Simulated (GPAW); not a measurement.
# KI: what the settings do to the optical spectrum, part 2 of 2

Aim: to see which settings the spectrum of KI depends on, and what each costs.

GPAW 26.7.0; DFT, PBE, plane-wave PAW (GPAW data sets), scalar-relativistic, RPA, optical limit.

So far, electronic dielectric constant ε∞, mean over x, y and z (by symmetry where fewer were run): step 4 (dielectric function, RPA) 2.62.

## 8. Scissors of 1.6 eV

Input file df.py:

```python
from gpaw.response.df import DielectricFunction

df = DielectricFunction('full.gpw', frequencies={'type': 'nonlinear', 'domega0': 0.03, 'omega2': 8},
                        ecut=50,
                        eta=0.15,
                        nbands=72,
                        eshift=1.6,
                        txt='df.txt')
for direction in ['x']:
    df.get_dielectric_function(xc='RPA', direction=direction, filename=f'df_{direction}.csv')
```

Launch:

```console
> OMP_NUM_THREADS=1 python df.py
```

Numbers of over 12 decimals in the logs are rounded to 6 here.

The program printed:

```text
Using integrator: PointIntegrator
NonLinearFrequencyDescriptor(from 0.000 to 76.487 eV, 515 points)
Nonperiodic BCs:  [False False False]
Using integrator: PointIntegrator
NonLinearFrequencyDescriptor(from 0.000 to 76.487 eV, 515 points)
Nonperiodic BCs:  [False False False]

Calculating chi0 body with:
    Ground state adapter containing:
    Number of spins: 1
    Number of kpoints: 729
    Number of irreducible kpoints: 35
    Number of completely occupied states: 8
    Number of partially occupied states: 8

    Linear response parametrization:
    q_c: [0.0, 0.0, 0.0]
[...]
Calculating chi0 optical extensions with:
    Ground state adapter containing:
    Number of spins: 1
    Number of kpoints: 729
    Number of irreducible kpoints: 35
    Number of completely occupied states: 8
    Number of partially occupied states: 8

    Linear response parametrization:
    Number of frequency points: 515
    Planewave cutoff: 50.0
    Number of bands: 72
    Number of planewaves: 65
    Broadening (eta): 0.15
Integrating chi0 head and wings.

Symmetries of q_c:
    Direct symmetries (Uq -> q): 48
    Indirect symmetries (TUq -> q): 0
In total 48 allowed symmetries.

35 groups of equivalent kpoints. 95.198903% reduction.

Integral kind: spectral function wings
```

Run time: 40 s. Hardware: 1 thread of Arm Neoverse N1, shared host; peak memory 0.32 GiB.

Numbers from this step:

| Quantity | Value |
| --- | --- |
| electronic dielectric constant ε∞, mean over x, y and z (by symmetry where fewer were run) | 2.374 |
| main peak of Im epsilon, first axis | 7.902 eV |

The runs together. Table of Im ε by photon energy; read off at these points:

```
photon energy (eV)  base run  scissors of 1.6 eV
              0.00         0                   0
              0.50   0.00435             0.00228
              1.00   0.00905             0.00467
              1.50    0.0146             0.00728
              2.00    0.0215              0.0103
              2.50    0.0313              0.0138
              3.00    0.0470              0.0183
              3.50    0.0800              0.0243
              4.00     0.234              0.0329
              4.50     0.614              0.0466
              5.00      1.14              0.0737
              5.50      1.83               0.190
              6.00      3.22               0.662
              6.28      3.64               0.617
              6.50      3.18               0.941
              7.00      2.00                1.36
              7.50      2.14                2.91
              7.91      2.72                3.67
              8.00      2.75                3.55
              8.50      2.40                2.25
              9.00      2.53                2.22
              9.50      2.81                2.73
             10.00      1.61                2.35
             10.50     0.806                2.51
             11.00      1.03                2.81
             11.10     0.952                2.88
             11.50     0.573                2.03
             12.00     0.337               0.892
             12.50     0.469                1.10
             13.00     0.612               0.668
             13.50      1.03               0.358
```

ε∞ goes from 2.62 to 2.37 and the main peak goes from 6.31 to 7.90 eV, at about the same cost with the bands' step included (this step alone took 40 s, against 36 s).

The most distinct maxima of the Im ε (base run) lie at 6.28, 7.97 and 9.48 eV, the highest at 6.28 eV. 

## 9. Scissors of 2 eV

Edit df.py of step 8 so:

```diff
@@ -6,3 +6,3 @@
                         nbands=72,
-                        eshift=1.6,
+                        eshift=2.0,
                         txt='df.txt')
```

Launch:

```console
> OMP_NUM_THREADS=1 python df.py
```

The program printed:

```text
Using integrator: PointIntegrator
NonLinearFrequencyDescriptor(from 0.000 to 76.487 eV, 515 points)
Nonperiodic BCs:  [False False False]
Using integrator: PointIntegrator
NonLinearFrequencyDescriptor(from 0.000 to 76.487 eV, 515 points)
Nonperiodic BCs:  [False False False]

Calculating chi0 body with:
    Ground state adapter containing:
    Number of spins: 1
    Number of kpoints: 729
    Number of irreducible kpoints: 35
    Number of completely occupied states: 8
    Number of partially occupied states: 8

    Linear response parametrization:
    q_c: [0.0, 0.0, 0.0]
[...]
Calculating chi0 optical extensions with:
    Ground state adapter containing:
    Number of spins: 1
    Number of kpoints: 729
    Number of irreducible kpoints: 35
    Number of completely occupied states: 8
    Number of partially occupied states: 8

    Linear response parametrization:
    Number of frequency points: 515
    Planewave cutoff: 50.0
    Number of bands: 72
    Number of planewaves: 65
    Broadening (eta): 0.15
Integrating chi0 head and wings.

Symmetries of q_c:
    Direct symmetries (Uq -> q): 48
    Indirect symmetries (TUq -> q): 0
In total 48 allowed symmetries.

35 groups of equivalent kpoints. 95.198903% reduction.

Integral kind: spectral function wings
```

The job ended after 39 s (1 thread; peak memory 0.32 GiB).

Read-outs, printed or worked out from the files:

```
electronic dielectric constant ε∞, mean over x, y and z (by symmetry where fewer were run) : 2.326
main peak of Im epsilon, first axis                                                        : 8.306 eV
```

The runs together. The Im ε by photon energy; read off at these points:

```csv
photon energy (eV),base run,scissors of 2 eV
0.000,0,0
0.250,0.00215,9.9e-4
0.500,0.00435,0.00199
0.750,0.00663,0.00301
1.000,0.00905,0.00406
1.250,0.0117,0.00515
1.500,0.0146,0.00630
1.750,0.0178,0.00752
2.000,0.0215,0.00883
2.250,0.0259,0.0102
2.500,0.0313,0.0118
2.750,0.0381,0.0135
3.000,0.0470,0.0154
3.250,0.0596,0.0176
3.500,0.0800,0.0201
3.750,0.124,0.0230
4.000,0.234,0.0264
4.250,0.471,0.0305
4.500,0.614,0.0357
4.750,0.708,0.0422
5.000,1.14,0.0510
5.250,1.04,0.0635
5.500,1.83,0.0838
5.750,2.51,0.128
6.000,3.22,0.238
6.250,3.62,0.478
6.282,3.64,0.538
6.500,3.18,0.621
6.750,2.59,0.716
7.000,2.00,1.14
7.250,2.10,1.06
7.500,2.14,1.84
7.750,2.44,2.53
7.966,2.76,3.16
8.000,2.75,3.24
8.250,2.28,3.64
8.330,2.27,3.67
8.500,2.40,3.22
8.750,2.35,2.61
9.000,2.53,2.03
9.250,2.79,2.12
9.500,2.81,2.16
9.750,2.43,2.46
10.000,1.61,2.77
10.250,1.08,2.32
10.500,0.806,2.43
10.750,0.976,2.39
11.000,1.03,2.58
11.250,0.809,2.85
11.500,0.573,2.88
11.750,0.417,2.51
12.000,0.337,1.69
12.250,0.394,1.12
12.500,0.469,0.834
12.750,0.539,1.01
13.000,0.612,1.07
13.250,0.794,0.837
13.500,1.03,0.598
13.750,0.964,0.432
```

ε∞ goes from 2.62 to 2.33 and the main peak goes from 6.31 to 8.31 eV, at about the same cost with the bands' step included (this step alone took 39 s, against 36 s).

## 10. Cost and result

Times include the step that made the bands; memory is that of the last step alone.

Times are for 1 thread of Arm Neoverse N1, shared host. Results by setting:

| no. | run | electronic dielectric constant ε∞, mean over x, y and z (by symmetry where fewer were run) | main peak of Im epsilon, first axis (eV) | time | memory (GiB) |
| --- | --- | --- | --- | --- | --- |
| 1 | dielectric function, RPA | 2.616 | 6.308 | 7.2 min | 0.32 |
| 2 | scissors of 0.4 eV | 2.547 | 6.702 | 7.2 min | 0.32 |
| 3 | scissors of 0.8 eV | 2.484 | 7.104 | 7.3 min | 0.32 |
| 4 | scissors of 1.2 eV | 2.427 | 7.503 | 7.2 min | 0.32 |
| 5 | scissors of 1.6 eV | 2.374 | 7.902 | 7.2 min | 0.32 |
| 6 | scissors of 2 eV | 2.326 | 8.306 | 7.2 min | 0.32 |

## 11. What came out

```
electronic dielectric constant ε∞, mean over x, y and z (by symmetry where fewer were run) (RPA) : 2.62
main peak of Im epsilon, first axis                                                              : 6.31 eV
```

**Reading.** ε∞ moves most in “scissors of 2 eV” (-11 %), “scissors of 1.6 eV” (-9 %) and “scissors of 1.2 eV” (-7 %). On the mesh the gap is 3.98 eV and the least direct gap 3.98 eV. Across the runs of step 10 the electronic dielectric constant ε∞, mean over x, y and z (by symmetry where fewer were run) runs from 2.33 (scissors of 2 eV) to 2.62 (dielectric function, RPA). Excitons and phonon-assisted transitions are missing; PBE gaps are as a rule too small, which pulls the onset down and ε∞ up. Spin-orbit coupling is left out although heavy atoms are present. The sum runs over mesh points, so small or evenly spaced maxima can still be ripples of the mesh.

[Machine, clock and banner lines and Python warnings are left out of the logs.]

[Logs are printed without paths, hosts, clocks, repeated set-up lines and the standing remarks that a program may print on its own settings, such as how far it seeks lower states.]

[Hosts, paths, dates, database ids (printed as entryN), source tags and the programs' standing remarks are cut or masked in the printed files.]
